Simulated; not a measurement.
**Cs2TiF6 (P-3m1): how ε∞ follows the gap**

The empty bands of Cs2TiF6 (P-3m1) are shifted up rigidly by Δ, and ε∞ along x is computed for each shift. x, y and z are the Cartesian axes of the input cell.

Symmetry: P-3m1, No. 164, trigonal system. The conventional cell has a = 6.213 Å, b = 6.213 Å, c = 5.004 Å, α = 90.00°, β = 90.00°, γ = 120.00°. Around Cs on site d lie 12 F at 3.16 to 3.29 Å. Around Ti on site a lie 6 F at 1.87 Å. F on site i is surrounded by 1 Ti at 1.87 Å.

Method: LDA, independent particles, k-mesh 6×6×5 with interpolation inside its cells, Gaussian parameter 0.1 eV.

Launch of the response step: `dft run input.yaml --threads 4 --pin off --max-ram 8192MiB --backend cpu --events-out ev --progress --plain --runs-dir out`. The series took 14.1 min in all, on 4 threads of Intel(R) Xeon(R) Processor @ 2.50GHz (Skylake/Cascade Lake), with other jobs on the host.

| Δ (eV) | ε∞ along x |
| --- | --- |
| 0.00 | 2.839 |
| 0.40 | 2.771 |
| 0.80 | 2.709 |
| 1.20 | 2.652 |
| 1.60 | ? |
| 2.00 | 2.550 |

With one effective transition at E₀ and fixed dipole strength, ε∞ − 1 = A/(E₀ + Δ), so 1/(ε∞ − 1) is linear in Δ.

Working, on the rows shown:

| x = Δ (eV) | y = 1/(ε∞ − 1) |
| --- | --- |
| 0 | 0.543774 |
| 0.4 | 0.564653 |
| 0.8 | 0.585138 |
| 1.2 | 0.605327 |
| 2 | 0.645161 |

Means: x̄ = 0.88, ȳ = 0.58881. Σ(x − x̄)(y − ȳ) = 0.1199, Σ(x − x̄)² = 2.368. Slope = 0.1199 / 2.368 = 0.05064; intercept = ȳ − slope · x̄ = 0.54425. Turned back into ε∞ along x, the line misses the rows shown by at most 0.0016.

**Question.** Fill in the last column of the withheld row.

**Answer.** At x = 1.6 the line gives y = 0.62527, that is 2.599. The run gave 2.599, so the interpolation holds to the digits printed.

Refitted with all rows, the slope is 0.05067 and the intercept 0.54424. These give E₀ = intercept/slope = 10.7 eV, far above the least direct gap of 5.11 eV: most of the screening comes from transitions well over the edge. Over the first step ε∞ falls by 6 % per eV. Excitons are left out and so are local fields; LDA gaps are as a rule too small. Spin-orbit coupling is left out.
